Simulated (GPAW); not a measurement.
**A GW chain in GPAW: MoSe2 (P6_3/mmc)**

Aim: the G0W0 gap of MoSe2 (P6_3/mmc) on PBE, step by step.

Program: GPAW 26.7.0. Level of theory: PBE and many-body steps on it, plane waves. Results are calculated unless marked as measured.

The database entry behind the starting cell has ideal inner coordinates that were not refined, so it need not match the best structure at ambient conditions.

## Step 1: Starting point

Symmetry: P6_3/mmc, No. 194, hexagonal system. The conventional cell has a = 3.288 Å, b = 3.288 Å, c = 12.900 Å, α = 90.00°, β = 90.00°, γ = 120.00°. Mo has 6 Se at 2.49 Å nearest. Nearest to Se lie 3 Mo at 2.49 Å. Farther neighbours and most contacts between anions are not listed.

The cell and positions come from the Crystallography Open Database and are kept as given unless a step says otherwise.

## Step 2: Ground state

This step: GPAW 26.7.0; DFT, PBE, plane waves, PAW.

The ground-state density comes first.

run.py reads:

```python
import json
import numpy as np
from gpaw.mpi import world
from ase import Atoms
from gpaw import GPAW, PW, FermiDirac

atoms = Atoms(['Mo', 'Mo', 'Se', 'Se', 'Se', 'Se'],
    cell=[[3.2880000000, 0.0000000000, 0.0000000000],
      [-1.6440000000, 2.8474915276, 0.0000000000],
      [0.0000000000, 0.0000000000, 12.9000000000]],
    scaled_positions=[[0.3333333333, 0.6666666667, 0.2500000000],
      [0.6666666667, 0.3333333333, 0.7500000000],
      [0.3333333333, 0.6666666667, 0.6250000000],
      [0.6666666667, 0.3333333333, 0.1250000000],
      [0.3333333333, 0.6666666667, 0.8750000000],
      [0.6666666667, 0.3333333333, 0.3750000000]],
    pbc=(True, True, True))
calc = GPAW(mode=PW(450),
    xc='PBE',
    kpts={'size': (9, 9, 2), 'gamma': True},
    occupations=FermiDirac(0.001),
    nbands=-9,
    convergence={'density': 1e-6, 'bands': -3},
    maxiter=100,
    txt='gs.txt')
atoms.calc = calc
res = {'energy': atoms.get_potential_energy()}
kpts = calc.get_ibz_k_points()
res['kpts'] = kpts
res['eigenvalues'] = [calc.get_eigenvalues(kpt=k) for k in range(len(kpts))]
res['n_electrons'] = calc.get_number_of_electrons()
calc.write('gs.gpw')

if world.rank == 0:
    with open('result.json', 'w') as f:
        json.dump(res, f, default=lambda x: x.tolist())
```

Launch:

```
mpirun -n 8 gpaw python run.py
```

Numbers of over 12 decimals in the logs are rounded to 6 here.

The program printed:

```text
__  _  _
 | _ |_)|_||  |
 |__||  | ||/\| - 26.7.0

Input parameters:
  mode=PW(ecut=450.000000),
  convergence={'density': 1e-06, 'bands': -3},
  kpts=MonkhorstPack(size=(9, 9, 2), gamma=True),
  maxiter=100,
  nbands=-9,
  occupations=Occupations(name='fermi-dirac', width=0.001, fixmagmom=False),
  xc=XC(name='PBE')
  [... matrices ...]
Diagonalizing LCAO Hamiltonian
Converting LCAO to pw mode

        Se

           Mo

        Se

           Se

        Mo

           Se

Atoms  # Å, Bohr magnetons
|   | symbol |         x |        y |         z |    initial magnetic moments |
| 0 |     Mo | -0.000000 | 1.898328 |  3.225000 | ( 0.0000,  0.0000,  0.0000) |
| 1 |     Mo |  1.644000 | 0.949164 |  9.675000 | ( 0.0000,  0.0000,  0.0000) |
| 2 |     Se | -0.000000 | 1.898328 |  8.062500 | ( 0.0000,  0.0000,  0.0000) |
| 3 |     Se |  1.644000 | 0.949164 |  1.612500 | ( 0.0000,  0.0000,  0.0000) |
| 4 |     Se | -0.000000 | 1.898328 | 11.287500 | ( 0.0000,  0.0000,  0.0000) |
| 5 |     Se |  1.644000 | 0.949164 |  4.837500 | ( 0.0000,  0.0000,  0.0000) |

Unit cell  # Å
| periodic |         x |        y |         z |   lengths |     angles |
|      yes |  3.288000 | 0.000000 |  0.000000 |  3.288000 |  90.000000 |
|      yes | -1.644000 | 2.847492 |  0.000000 |  3.288000 |  90.000000 |
|      yes |  0.000000 | 0.000000 | 12.900000 | 12.900000 | 120.000000 |

Number of symmetries: 12
Symmetry operations  # r_c * U_cc + t_c -> r_c
|    | kind |            matrix            |
|  0 |  σ   |  1, 1, 0,  0,-1, 0,  0, 0, 1 |
|  1 |  S6  |  1, 1, 0, -1, 0, 0,  0, 0,-1 |
|  2 |  E   |  1, 0, 0,  0, 1, 0,  0, 0, 1 |
|  3 |  C2  |  1, 0, 0, -1,-1, 0,  0, 0,-1 |
|  4 |  C2  |  0, 1, 0,  1, 0, 0,  0, 0,-1 |
|  5 |  C3  |  0, 1, 0, -1,-1, 0,  0, 0, 1 |
|  6 |  S6  |  0,-1, 0,  1, 1, 0,  0, 0,-1 |
|  7 |  σ   |  0,-1, 0, -1, 0, 0,  0, 0, 1 |
|  8 |  σ   | -1, 0, 0,  1, 1, 0,  0, 0, 1 |
|  9 |  i   | -1, 0, 0,  0,-1, 0,  0, 0,-1 |
| 10 |  C3  | -1,-1, 0,  1, 0, 0,  0, 0, 1 |
| 11 |  C2  | -1,-1, 0,  0, 1, 0,  0, 0,-1 |

BZ-sampling:
  Number of BZ points: 162
  Number of IBZ points: 24

  Monkhorst-Pack size: [9, 9, 2]
  Monkhorst-Pack shift: [0.0, 0.0, 0.25]

K-points  # in reciprocal-cell coordinates
|     |                                coordinates |     weight |
|   0 | (  0.00000000,   0.00000000,   0.00000000) | 0.00617284 |
|   1 | (  0.00000000,   0.00000000,   0.50000000) | 0.00617284 |
|   2 | (  0.11111111,   0.00000000,   0.00000000) | 0.03703704 |
|   3 | (  0.11111111,   0.00000000,   0.50000000) | 0.03703704 |
|   4 | (  0.22222222,  -0.11111111,   0.00000000) | 0.03703704 |
|   5 | (  0.22222222,  -0.11111111,   0.50000000) | 0.03703704 |
|   6 | (  0.22222222,   0.00000000,   0.00000000) | 0.03703704 |
|   7 | (  0.22222222,   0.00000000,   0.50000000) | 0.03703704 |
|   8 | (  0.33333333,  -0.11111111,   0.00000000) | 0.07407407 |
|   9 | (  0.33333333,  -0.11111111,   0.50000000) | 0.07407407 |
| ... |                                            |            |
|  23 | (  0.44444444,   0.44444444,   0.50000000) | 0.03703704 |

Plane wave coefficients: 2630
Cutoff: 450.000000 eV

Spin-components: 1 (collinear spins)
Bands:           35
Projectors:      32
Spin-degeneracy: 2
Datatype:        complex128

  Storage: CPU
  Wave functions: 35_280_000 bytes (4_410_000 per core)
  Projectors: 26_208_000 bytes (3_276_000 per core)
  [... matrices ...]
Parallelization:
  kpt:    8
  domain: 1
  band:   1

Density:
  Valence electrons: 52.0
  Components: 1
  Grid points: [18 18 64]
  Charge: 0.0  # |e|

Potential:
  Grid points: [18 18 64]

species:
  Mo:
    name:    Molybdenum
    Z:       42.0
    valence: 14
    core:    28
    charge:  0.0  # [|e|]
    compensation charges:
      type: gauss
      rc: 0.38  # [Å]
      lmax: 2
    cutoffs:
      filter: 2.16  # [Å]
      core: 1.42  # [Å]
    projectors
    | kind |    occ | energy [eV] | rcut [Å] |
    |   4s |  2.000 |     -64.307 |    1.238 |
    |   5s |  1.000 |      -4.084 |    1.238 |
    |   4p |  6.000 |     -38.491 |    1.296 |
    |   5p |  0.000 |      -1.044 |    1.296 |
    |   4d |  5.000 |      -3.754 |    1.296 |
    |    d |        |      23.458 |    1.296 |

    Using partial waves for Mo as LCAO basis

  Se:
    name:    Selenium
    Z:       34.0
    valence: 6
    core:    28
    charge:  0.0  # [|e|]
    compensation charges:
      type: gauss
      rc: 0.27  # [Å]
      lmax: 2
    cutoffs:
      filter: 1.77  # [Å]
      core: 2.67  # [Å]
    projectors
    | kind |    occ | energy [eV] | rcut [Å] |
    |   4s |  2.000 |     -17.277 |    0.847 |
    |   4p |  4.000 |      -6.512 |    1.005 |
    |    s |        |       9.935 |    0.847 |
    |    p |        |      20.699 |    1.005 |
    |    d |        |       0.000 |    0.847 |

    Using partial waves for Se as LCAO basis

Reference energy: -484682.273785  # eV

eigensolver:
  PPCG
  Converge bands: -3
  niter=2

density mixing:
  MSR1-Mixer
  Pratt-step length: 0.05
  Maximum mixing coefficient: 0.75
  Old densities: 10
  SVD Regularization: 0.005
  Good broyden scale: 1.0
  Trust region scale: 1.0
  Backstep threshold: 4.0
  History deletion threshold: 6.0
  Fourier metric: weight=20.0, sigma=0.015

occupation numbers:
  Fermi-Dirac:
    width: 0.0010  # eV

poisson solver:
  ecut: 3600.000000  # eV

xc functional:
  name: PBE with 2 nearest neighbor stencil

Initialization done in: 1.369 s

convergence criteria:
- Maximum integral of absolute [dens]ity change: 1e-06 electrons / valence electron
- Maximum [total energy] change in last 3 cyles: 0.0005 eV / valence electron
- Maximum integral of absolute [eigenst]ate change: 4e-08 eV^2 / valence electron
maximum number of iterations: 100

SCF iterations
|iter     |     time |      energy | eigst |  dens |
|iter:   1|  |  -42.469825 | +0.59 |       |
|iter:   2|  |  -41.780593 | -1.15 | -1.03 |
|iter:   3|  |  -40.446290 | -1.04 | -1.10 |
|iter:   4|  |  -40.335672 | -1.70 | -1.46 |
|iter:   5|  |  -40.339020 | -2.55 | -1.86 |
|iter:   6|  |  -40.333630c| -3.02 | -2.25 |
|iter:   7|  |  -40.333675c| -4.90 | -3.15 |
|iter:   8|  |  -40.333692c| -5.53 | -3.62 |
|iter:   9|  |  -40.333682c| -5.44 | -3.88 |
|iter:  10|  |  -40.333682c| -7.31 | -4.40 |
|iter:  11|  |  -40.333682c| -8.04c| -5.08 |
|iter:  12|  |  -40.333682c| -8.54c| -5.73 |
|iter:  13|  |  -40.333682c| -8.98c| -6.34c|

Converged in 13 steps
SCF loop duration: 7.816 s (0.601 s/step)
Energy contributions relative to reference atoms: (reference = -484682.273785)
  [... matrices ...]
Energy contributions:
  Kinetic:          29.451725
  Coulomb:         -35.571784
  Zero:             -0.786998
  External:          0.000000
  Xc:              -33.426625
  Entropy:          -0.000000
  Spinorbit:         0.000000
  ----------------------------
  Free energy:     -40.333682
  Extrapolated:    -40.333682

dipole moment: (0.000025, 0.000043, 0.000193)  # |e|*Ang

Fermi level: 9.215
Eigenvalues  # (at kpt = [0.000, 0.000, 0.000])
| band index |      eig [eV] | occ [0-2] |
|          0 |       -52.893 |     2.000 |
|        ... |               |           |
|         18 |         5.536 |     2.000 |
|         19 |         6.592 |     2.000 |
|         20 |         6.592 |     2.000 |
|         21 |         6.631 |     2.000 |
|         22 |         6.631 |     2.000 |
|         23 |         7.366 |     2.000 |
|         24 |         7.571 |     2.000 |
|         25 |         8.447 |     2.000 |
|         26 |        10.848 |     0.000 |
[...]
|         30 |        11.133 |     0.000 |
|         31 |        11.133 |     0.000 |
|         32 |        11.307 |     0.000 |
|         33 |        11.307 |     0.000 |
|         34 |        13.651 |     0.000 |

Gap: 0.869 eV
Transition (v -> c):
  (s=0, k=0, n=25, [0.00, 0.00, 0.00]) -> (s=0, k=12, n=26, [0.33, 0.33, 0.00])
Direct/indirect transitions are different
Direct gap: 1.361 eV
Transition at: (s=0, k=12, n=25, [0.33, 0.33, 0.00])
# Writing to gs.gpw (mode='')
  [... matrices ...]
```

Wall time 11 s (8 MPI ranks of Arm Neoverse V2, shared host); peak memory 1.5 GiB.

This step gave:

```yaml
total_energy: -40.33 eV
gap: 0.8685 eV
k_of_the_valence_top: 0, 0, 0
k_of_the_conduction_bottom: 0.3333, 0.3333, 0
least_direct_gap: 1.361 eV
```

The gap is indirect, with the least direct gap 0.49 eV higher.

## Step 3: Bands along the symmetry lines

Levels along a band path, at the cheap level, show where the edges lie and whether the meshes to come will hold them.

run.py reads:

```python
import json
import numpy as np
from gpaw.mpi import world
from gpaw import GPAW

path = [[0.000000, 0.000000, 0.000000],
    [0.062500, 0.000000, 0.000000],
    [0.125000, 0.000000, 0.000000],
    [0.187500, 0.000000, 0.000000],
    [0.250000, 0.000000, 0.000000],
    [0.312500, 0.000000, 0.000000],
    [0.375000, 0.000000, 0.000000],
    [0.437500, 0.000000, 0.000000],
    [0.500000, 0.000000, 0.000000],
    [0.479167, 0.041667, 0.000000],
    [0.458333, 0.083333, 0.000000],
    [0.437500, 0.125000, 0.000000],
    [0.416667, 0.166667, 0.000000],
    [0.395833, 0.208333, 0.000000],
    [0.375000, 0.250000, 0.000000],
    [0.354167, 0.291667, 0.000000],
    [0.333333, 0.333333, 0.000000],
    [0.291667, 0.291667, 0.000000],
    [0.250000, 0.250000, 0.000000],
    [0.208333, 0.208333, 0.000000],
    [0.166667, 0.166667, 0.000000],
    [0.125000, 0.125000, 0.000000],
    [0.083333, 0.083333, 0.000000],
    [0.041667, 0.041667, 0.000000],
    [0.000000, 0.000000, 0.000000],
    [0.000000, 0.000000, 0.062500],
    [0.000000, 0.000000, 0.125000],
    [0.000000, 0.000000, 0.187500],
    [0.000000, 0.000000, 0.250000],
    [0.000000, 0.000000, 0.312500],
    [0.000000, 0.000000, 0.375000],
    [0.000000, 0.000000, 0.437500],
    [0.000000, 0.000000, 0.500000],
    [0.062500, 0.000000, 0.500000],
    [0.125000, 0.000000, 0.500000],
    [0.187500, 0.000000, 0.500000],
    [0.250000, 0.000000, 0.500000],
    [0.312500, 0.000000, 0.500000],
    [0.375000, 0.000000, 0.500000],
    [0.437500, 0.000000, 0.500000],
    [0.500000, 0.000000, 0.500000],
    [0.479167, 0.041667, 0.500000],
    [0.458333, 0.083333, 0.500000],
    [0.437500, 0.125000, 0.500000],
    [0.416667, 0.166667, 0.500000],
    [0.395833, 0.208333, 0.500000],
    [0.375000, 0.250000, 0.500000],
    [0.354167, 0.291667, 0.500000],
    [0.333333, 0.333333, 0.500000],
    [0.291667, 0.291667, 0.500000],
    [0.250000, 0.250000, 0.500000],
    [0.208333, 0.208333, 0.500000],
    [0.166667, 0.166667, 0.500000],
    [0.125000, 0.125000, 0.500000],
    [0.083333, 0.083333, 0.500000],
    [0.041667, 0.041667, 0.500000],
    [0.000000, 0.000000, 0.500000],
    [0.500000, 0.000000, 0.500000],
    [0.500000, 0.000000, 0.437500],
    [0.500000, 0.000000, 0.375000],
    [0.500000, 0.000000, 0.312500],
    [0.500000, 0.000000, 0.250000],
    [0.500000, 0.000000, 0.187500],
    [0.500000, 0.000000, 0.125000],
    [0.500000, 0.000000, 0.062500],
    [0.500000, -0.000000, 0.000000],
    [0.333333, 0.333333, 0.500000],
    [0.333333, 0.333333, 0.437500],
    [0.333333, 0.333333, 0.375000],
    [0.333333, 0.333333, 0.312500],
    [0.333333, 0.333333, 0.250000],
    [0.333333, 0.333333, 0.187500],
    [0.333333, 0.333333, 0.125000],
    [0.333333, 0.333333, 0.062500],
    [0.333333, 0.333333, 0.000000]]
calc = GPAW('gs.gpw').fixed_density(kpts=path,
    symmetry='off',
    nbands=36,
    convergence={'bands': 32},
    txt='bands.txt')
res = {}
kpts = calc.get_ibz_k_points()
res['kpts'] = kpts
res['eigenvalues'] = [calc.get_eigenvalues(kpt=k) for k in range(len(kpts))]
res['n_electrons'] = calc.get_number_of_electrons()

if world.rank == 0:
    with open('result.json', 'w') as f:
        json.dump(res, f, default=lambda x: x.tolist())
```

Launch:

```
mpirun -n 8 gpaw python run.py
```

The program printed:

```text
Diagonalizing LCAO Hamiltonian
Converting LCAO to pw mode
convergence criteria:
- Maximum integral of absolute [eigenst]ate change: 4e-08 eV^2 / valence electron
maximum number of iterations: 100

SCF iterations
|iter     |     time |      energy | eigst |  dens |
|iter:   1|  |             | +0.43 |       |
|iter:   2|  |             | -1.15 |       |
|iter:   3|  |             | -2.36 |       |
[...]
|iter:   9|  |             | -6.74 |       |
|iter:  10|  |             | -7.28 |       |
|iter:  11|  |             | -7.99c|       |
SCF steps: 11
  __  _  _
 | _ |_)|_||  |
 |__||  | ||/\| - 26.7.0

Input parameters:
  mode=PW(ecut=450.000000),
  convergence={'bands': 32},
  gpts=array([18, 18, 64]),
  kpts=KPoints(kpts=array([[ 0.      ,  0.      ,  0.      ],
         [ 0.0625  ,  0.      ,  0.      ],
         [ 0.125   ,  0.      ,  0.      ],
         [ 0.1875  ,  0.      ,  0.      ],
[...]
[ 0.479167,  0.041667,  0.      ],
         [ 0.458333,  0.083333,  0.      ],
[...]
[ 0.416667,  0.166667,  0.      ],
[...]
[ 0.5     ,  0.      ,  0.0625  ],
         [ 0.5     , -0.      ,  0.      ],
[...]
[ 0.333333,  0.333333,  0.125   ],
         [ 0.333333,  0.333333,  0.0625  ],
         [ 0.333333,  0.333333,  0.      ]])),
  maxiter=100,
  nbands=36,
  occupations=Occupations(name='fermi-dirac', width=0.001, fixmagmom=False),
  parallel={},
  symmetry=Symmetry(point_group=False, time_reversal=False),
  xc=XC(name='PBE')
  [... matrices ...]
timing:  # [seconds]
  Total: 0.036  # ━━━━━━━━━━━━━━━━━━━━━━━━━━━━━━━━━━━━━━━━━━━━━━━━━━━━━━━━━━━
```

The job ended after 20 s (8 MPI ranks; peak memory 1.7 GiB; 2.5 min of CPU time).

This step gave:

```yaml
gap: 0.8685 eV
k_of_the_valence_top: 0, 0, 0
k_of_the_conduction_bottom: 0.3333, 0.3333, 0
least_direct_gap: 1.361 eV
```

The gap is 0.869 eV, as in the run before at this level.

Electronic bands along the path, in eV, zero at the top of the highest filled band:

```
    point  band 23  band 24  band 25  band 26  band 27  band 28  band 29  band 30
        Γ    -1.82    -1.08    -0.88     0.00     2.40     2.40     2.45     2.45
  halfway    -2.09    -1.37    -1.33    -1.25     1.19     1.73     1.94     1.95
        M    -1.41    -1.32    -1.21    -1.21     1.34     1.39     1.70     1.96
  halfway    -2.50    -2.11    -0.94    -0.77     1.24     1.34     2.04     2.19
        K    -2.45    -2.45    -0.66    -0.49     0.87     0.87     1.75     2.65
  halfway    -1.55    -1.31    -1.30    -1.30     0.88     1.61     1.65     1.65
        Γ    -1.82    -1.08    -0.88     0.00     2.40     2.40     2.45     2.45
  halfway    -1.82    -1.64    -0.49    -0.05     2.41     2.41     2.44     2.44
        A    -1.84    -1.84    -0.20    -0.20     2.42     2.42     2.42     2.42
  halfway    -1.82    -1.82    -1.25    -1.25     1.51     1.51     1.83     1.83
        L    -1.31    -1.31    -1.26    -1.26     1.36     1.36     1.85     1.85
  halfway    -2.36    -2.36    -0.85    -0.85     1.29     1.29     2.09     2.09
        H    -2.59    -2.59    -0.59    -0.59     0.87     0.87     2.20     2.20
  halfway    -1.49    -1.49    -1.30    -1.30     1.19     1.19     1.74     1.74
        A    -1.84    -1.84    -0.20    -0.20     2.42     2.42     2.42     2.42
jump to L    -1.31    -1.31    -1.26    -1.26     1.36     1.36     1.85     1.85
  halfway    -1.38    -1.30    -1.24    -1.23     1.35     1.38     1.75     1.93
        M    -1.41    -1.32    -1.21    -1.21     1.34     1.39     1.70     1.96
jump to H    -2.59    -2.59    -0.59    -0.59     0.87     0.87     2.20     2.20
  halfway    -2.51    -2.51    -0.64    -0.52     0.87     0.87     1.88     2.57
        K    -2.45    -2.45    -0.66    -0.49     0.87     0.87     1.75     2.65
```

## Step 4: Empty states on the mesh, 6×6×2 mesh, 170 bands

The sums over transitions need many empty states on a uniform mesh; this step solves for them.

run.py reads:

```python
import json
import numpy as np
from gpaw.mpi import world
from gpaw import GPAW

calc = GPAW('gs.gpw').fixed_density(kpts={'size': (6, 6, 2), 'gamma': True},
    nbands=198,
    convergence={'bands': 170},
    update_fermi_level=True,
    txt='nscf.txt')
calc.write('full.gpw', mode='all')
res = {}
kpts = calc.get_ibz_k_points()
res['kpts'] = kpts
res['eigenvalues'] = [calc.get_eigenvalues(kpt=k) for k in range(len(kpts))]
res['n_electrons'] = calc.get_number_of_electrons()

if world.rank == 0:
    with open('result.json', 'w') as f:
        json.dump(res, f, default=lambda x: x.tolist())
```

Launch:

```
mpirun -n 8 gpaw python run.py
```

The program printed:

```text
Diagonalizing LCAO Hamiltonian
Converting LCAO to pw mode
convergence criteria:
- Maximum integral of absolute [eigenst]ate change: 4e-08 eV^2 / valence electron
maximum number of iterations: 100

SCF iterations
|iter     |     time |      energy | eigst |  dens |
|iter:   1|  |             | +3.92 |       |
|iter:   2|  |             | +2.72 |       |
|iter:   3|  |             | +1.59 |       |
[...]
|iter:  12|  |             | -6.33 |       |
|iter:  13|  |             | -7.06 |       |
|iter:  14|  |             | -7.43c|       |
SCF steps: 14
  __  _  _
 | _ |_)|_||  |
 |__||  | ||/\| - 26.7.0

Input parameters:
  mode=PW(ecut=450.000000),
  convergence={'bands': 170},
  gpts=array([18, 18, 64]),
  kpts=MonkhorstPack(size=(6, 6, 2), gamma=True),
  maxiter=100,
  nbands=198,
  occupations=Occupations(name='fermi-dirac', width=0.001, fixmagmom=False),
  parallel={},
  xc=XC(name='PBE')
# Writing to full.gpw (mode='all')
  [... matrices ...]

timing:  # [seconds]
  Total: 0.122  # ━━━━━━━━━━━━━━━━━━━━━━━━━━━━━━━━━━━━━━━━━━━━━━━━━━━━━━━━━━━
```

Wall time 46 s (8 MPI ranks); peak memory 1.8 GiB; 5.2 min of CPU time.

This step gave:

| Item | Value |
| --- | --- |
| gap | 0.8685 eV |
| k of the valence top | 0, 0, 0 |
| k of the conduction bottom | 0.3333, 0.3333, 0 |
| least direct gap | 1.361 eV |
| k points computed | 14 |
| lowest point of the top converged band, above the valence top | 54.6425 eV |

On this mesh the gap is 0.869 eV.

(Part 1 of 2 ends here.)

[Paths, hosts, dates, memory and timing lines, banners, echoed tables and standing remarks are left out of the program output.]

[Logs are printed without paths, hosts, clocks, repeated set-up lines and the standing remarks that a program may print on its own settings, such as how far it seeks lower states.]

[Runs of the session that timed out or met a known fault of the program may be left out.]

[Hosts, paths, dates, database ids (printed as entryN), source tags and the programs' standing remarks are cut or masked in the printed files.]
